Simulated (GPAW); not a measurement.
# GaN: second-harmonic generation and kin

Aim: the second-order susceptibility of GaN, which has no centre of inversion. The cell comes from an older database entry, whose edges can differ from later determinations, mostly by under a per cent.

Main program and level: GPAW 26.7.0; DFT, PBE, plane-wave PAW (GPAW data sets), scalar-relativistic, independent-particle second-harmonic generation.

The database entry behind the starting cell differs from later determinations by our own check (about 0.3 % short, ideal inner coordinate), so it need not match the best structure at ambient conditions.

**1. Set-up**

Symmetry: P6_3mc, No. 186, hexagonal system. Conventional cell: a = 3.180 Å, b = 3.180 Å, c = 5.166 Å, α = 90.00°, β = 90.00°, γ = 120.00°. Ga has 4 N at 1.94 to 1.95 Å nearest. N has 4 Ga at 1.94 to 1.95 Å nearest. Farther neighbours and most contacts between anions are not listed.

Coordinates:

```
Ga N
1.0
     3.18000    0.00000    0.00000
    -1.59000    2.75396    0.00000
     0.00000    0.00000    5.16600
Ga N
2 2
Direct
  0.66667 0.33333 0.50000
  0.33333 0.66667 0.00000
  0.66667 0.33333 0.87500
  0.33333 0.66667 0.37500
```

**2. Ground state**

The self-consistent density comes first; it also tells whether there is a gap, which decides the occupations and the need for a Drude term.

This step: DFT, PBE, plane-wave PAW (GPAW data sets), scalar-relativistic, ground state (GPAW 26.7.0).

Input file gs.py:

```python
from ase import Atoms
from ase.dft.bandgap import bandgap
from gpaw import GPAW, PW, FermiDirac

atoms = Atoms(['Ga', 'Ga', 'N', 'N'],
              cell=[[3.179999999980, 0.000000000000, 0.000000000000],
                    [-1.589999999990, 2.753960784017, 0.000000000000],
                    [0.000000000000, 0.000000000000, 5.166000000000]],
              scaled_positions=[[0.666666666667, 0.333333333333, 0.500000000000],
                                [0.333333333333, 0.666666666667, 0.000000000000],
                                [0.666666666667, 0.333333333333, 0.875000000000],
                                [0.333333333333, 0.666666666667, 0.375000000000]],
              pbc=[True, True, True])
atoms.calc = GPAW(mode=PW(500), xc='PBE', kpts={'size': (8, 8, 5), 'gamma': True},
                  occupations=FermiDirac(0.05), maxiter=150, txt='gs.txt')
print('energy (eV)', atoms.get_potential_energy())
print('Fermi level (eV)', atoms.calc.get_fermi_level())
print('valence electrons', atoms.calc.get_number_of_electrons())
print('gap (eV)', bandgap(atoms.calc, output=None)[0])
print('direct gap (eV)', bandgap(atoms.calc, direct=True, output=None)[0])
atoms.calc.write('gs.gpw')
```

On the command line:

```bash
$ OMP_NUM_THREADS=1 python gs.py
```

Numbers of over 12 decimals in the logs are rounded to 6 here.

What it wrote:

```text
__  _  _
 | _ |_)|_||  |
 |__||  | ||/\| - 26.7.0

Versions:
  Python: 3.12.14
  ASE:    3.29.0
  Numpy:  2.5.5
  Scipy:  1.18.1
  Libxc:  7.0.0

Input parameters:
  mode=PW(ecut=500.0),
  kpts=MonkhorstPack(size=(8, 8, 5), gamma=True),
  maxiter=150,
  occupations=Occupations(name='fermi-dirac', width=0.05, fixmagmom=False),
  xc=XC(name='PBE')

Diagonalizing LCAO Hamiltonian
Converting LCAO to pw mode

           N

[...]
|          1 |        -7.144 |     2.000 |
|          2 |        -0.523 |     2.000 |
[...]
|         12 |        16.578 |     0.000 |
|         13 |        17.518 |     0.000 |

Gap: 1.943 eV
Transition (v -> c):
  (s=0, k=0, n=7, [0.00, 0.00, 0.00]) -> (s=0, k=0, n=8, [0.00, 0.00, 0.00])
No difference between direct/indirect transitions

--- standard output ---
energy (eV) -22.959600
Fermi level (eV) 7.585693
valence electrons 16.0
gap (eV) 1.943046
direct gap (eV) 1.943046
[key lines of the parts left out:]
Converged in 9 steps
Free energy:     -22.959600
dipole moment: (-0.000054, -0.000022, -11.563184)  # |e|*Ang
```

Run time: 11 s. Hardware: 1 thread of Arm Neoverse V2, shared host; peak memory 0.15 GiB.

Numbers from this step:

| Item | Value |
| --- | --- |
| energy | -22.96 eV |
| Fermi energy | 7.586 eV |
| gap on the k-mesh | 1.943 eV |
| direct gap on the mesh | 1.943 eV |
| electrons | 16 |

There is a gap, 1.94 eV on this mesh (points off the mesh can give less).

**3. Momentum matrix elements**

First the matrix elements, on the mesh without point-group folding.

This step: DFT, PBE, plane-wave PAW (GPAW data sets), scalar-relativistic, bands at fixed density, momentum matrix elements (GPAW 26.7.0).

Input file nlo.py:

```python
from ase.dft.bandgap import bandgap
from gpaw import GPAW, FermiDirac
from gpaw.nlopt.matrixel import make_nlodata

calc = GPAW('gs.gpw').fixed_density(kpts={'size': (10, 10, 6), 'gamma': False}, nbands=34, convergence={'bands': 28},
                                    occupations=FermiDirac(0.001), symmetry={'point_group': False, 'time_reversal': True}, txt='nlo.txt')
print('gap (eV)', bandgap(calc, output=None)[0])
print('direct gap (eV)', bandgap(calc, direct=True, output=None)[0])
print('top band over the Fermi level (eV)', min(calc.get_eigenvalues(kpt=k)[27] for k in range(len(calc.get_ibz_k_points()))) - calc.get_fermi_level())
calc.write('nlo.gpw', mode='all')
make_nlodata('nlo.gpw', ni=0, nf=28).write('mml.npz')
```

On the command line:

```bash
$ OMP_NUM_THREADS=1 python nlo.py
```

What it wrote:

```text
Diagonalizing LCAO Hamiltonian
Converting LCAO to pw mode
convergence criteria:
- Maximum integral of absolute [eigenst]ate change: 4e-08 eV^2 / valence electron
maximum number of iterations: 150

SCF iterations
|iter     |      energy | eigst |  dens |
|iter:   1||             | +2.87 |       |
|iter:   2||             | +1.16 |       |
|iter:   3||             | -0.64 |       |
|iter:   4||             | -2.02 |       |
|iter:   5||             | -3.53 |       |
|iter:   6||             | -4.94 |       |
|iter:   7||             | -6.50 |       |
[...]
Versions:
  Python: 3.12.14
  ASE:    3.29.0
  Numpy:  2.5.5
  Scipy:  1.18.1
  Libxc:  7.0.0

Input parameters:
  mode=PW(ecut=500.0),
  convergence={'bands': 28},
  gpts=array([18, 18, 27]),
  kpts=MonkhorstPack(size=(10, 10, 6), gamma=False),
  maxiter=150,
  nbands=34,
  occupations=Occupations(name='fermi-dirac', width=0.001, fixmagmom=False),
  parallel={},
  symmetry=Symmetry(point_group=False),
  xc=XC(name='PBE')

--- standard output ---
gap (eV) 2.431321
direct gap (eV) 2.431321
top band over the Fermi level (eV) 21.952839
At least 0.02 GB of memory is required on master.
Calculating momentum matrix elements for spin channel 0.
12.742138s |----------------------------------------| Time: 6.282s
```

The job ended after 2.6 min (1 thread; peak memory 0.46 GiB).

Read-outs, printed or worked out from the files:

* direct gap on the mesh: 2.431 eV

**4. Second-harmonic generation**

χ(2) couples two photons to one and vanishes in a crystal with a centre of inversion.

This step: DFT, PBE, plane-wave PAW (GPAW data sets), scalar-relativistic, independent-particle second-harmonic generation (GPAW 26.7.0).

Input file shg.py:

```python
import numpy as np
from gpaw.mpi import world
from gpaw.nlopt.basic import NLOData
from gpaw.nlopt.shg import get_shg

nlodata = NLOData.load('mml.npz', comm=world)
w = np.linspace(0.05, 6, 121)
for pol in ['xxz', 'zxx', 'zzz']:
    x = get_shg(nlodata, freqs=w, eta=0.05, pol=pol, eshift=0, gauge='lg', out_name=f'shg_{pol}.npy')
    np.savetxt(f'shg_{pol}.txt', np.c_[w, x[1].real * 1e12, x[1].imag * 1e12], fmt='%.5g', header='eV, Re and Im chi(2) in pm/V')
```

On the command line:

```bash
$ OMP_NUM_THREADS=1 python shg.py
```

What it wrote:

```text

--- standard output ---
Calculating SHG spectrum (in 1 cores).
Calculation in the lg gauge for element xxz.
At least 64.60 MB of memory is required.
49.343848s |----------------------------------------| Time: 24.601s

Calculating SHG spectrum (in 1 cores).
Calculation in the lg gauge for element zxx.
At least 64.60 MB of memory is required.
49.795818s |----------------------------------------| Time: 24.814s

Calculating SHG spectrum (in 1 cores).
Calculation in the lg gauge for element zzz.
At least 64.60 MB of memory is required.
49.868989s |----------------------------------------| Time: 24.858s
```

Elapsed: 75 s, on 1 thread; peak memory 0.11 GiB.

This step gave:

* largest chi(2) component at low energy: 15.48 pm/V
* largest chi(2) at a resonance: 286.1 pm/V

Sum at mesh points, not converged in k. Table of |χ(2)(−2ω;ω,ω)| by pump photon energy:

| pump photon energy (eV) | xxz (pm/V) | zxx (pm/V) | zzz (pm/V) |
| --- | --- | --- | --- |
| 0.2 | 10.8 | 7.94 | 15.6 |
| 0.4 | 11.1 | 7.91 | 16.1 |
| 0.6 | 11.8 | 7.73 | 17.1 |
| 0.8 | 13.1 | 7.01 | 19.1 |
| 1.0 | 16.1 | 4.23 | 23.8 |
| 1.2 | 29.8 | 44.5 | 46.1 |
| 1.4 | 3.01 | 94.8 | 4.90 |
| 1.6 | 15.4 | 10.9 | 10.6 |
| 1.8 | 14.7 | 16.6 | 11.8 |
| 2.0 | 13.0 | 10.5 | 13.8 |
| 2.2 | 13.1 | 9.78 | 23.0 |
| 2.4 | 16.0 | 25.6 | 25.5 |
| 2.6 | 23.5 | 14.7 | 53.4 |
| 2.8 | 32.2 | 15.6 | 65.6 |
| 3.0 | 27.8 | 58.6 | 71.3 |
| 3.2 | 35.5 | 39.5 | 70.1 |
| 3.4 | 33.2 | 15.7 | 78.9 |
| 3.6 | 22.1 | 48.3 | 48.4 |
| 3.8 | 30.6 | 43.2 | 65.1 |
| 4.0 | 44.8 | 72.1 | 81.0 |
| 4.2 | 84.8 | 96.4 | 269 |
| 4.4 | 44.7 | 62.2 | 95.5 |
| 4.6 | 40.2 | 75.3 | 91.3 |
| 4.8 | 47.2 | 43.9 | 88.1 |
| 5.0 | 58.4 | 80.0 | 98.6 |
| 5.2 | 60.9 | 78.0 | 113 |
| 5.4 | 125 | 68.1 | 133 |
| 5.6 | 82.6 | 147 | 240 |
| 5.8 | 98.3 | 200 | 171 |
| 6.0 | 52.2 | 34.8 | 49.8 |

**5. Outcome**

| Item | Value |
| --- | --- |
| largest chi(2) component at low energy (second-harmonic generation, zzz) | 15.5 pm/V |

The largest component at low energy is 15.5 pm/V; the highest resonance of the components run reaches 286 pm/V on the program's fine grid, a height that hangs on mesh and broadening. Heights and fine structure depend on the k-mesh and the broadening typed. These are independent-particle sums without local fields or excitons, and a gap that is too small makes χ(2) too large. Far below the gap xxz and zxx should agree (Kleinman symmetry); they don't here, so these values are doubtful. Second-order sums converge slowly in k, and this mesh is coarse, so single components can be off by a large factor. Besides steps told in other documents, this task had 1 run with a known fault of program or setting; those not told in a step above aren't shown.

[Machine, clock and banner lines and Python warnings are left out of the logs.]

[Logs are printed without paths, hosts, clocks, repeated set-up lines and the standing remarks that a program may print on its own settings, such as how far it seeks lower states.]

[Hosts, paths, dates, database ids (printed as entryN), source tags and the programs' standing remarks are cut or masked in the printed files.]
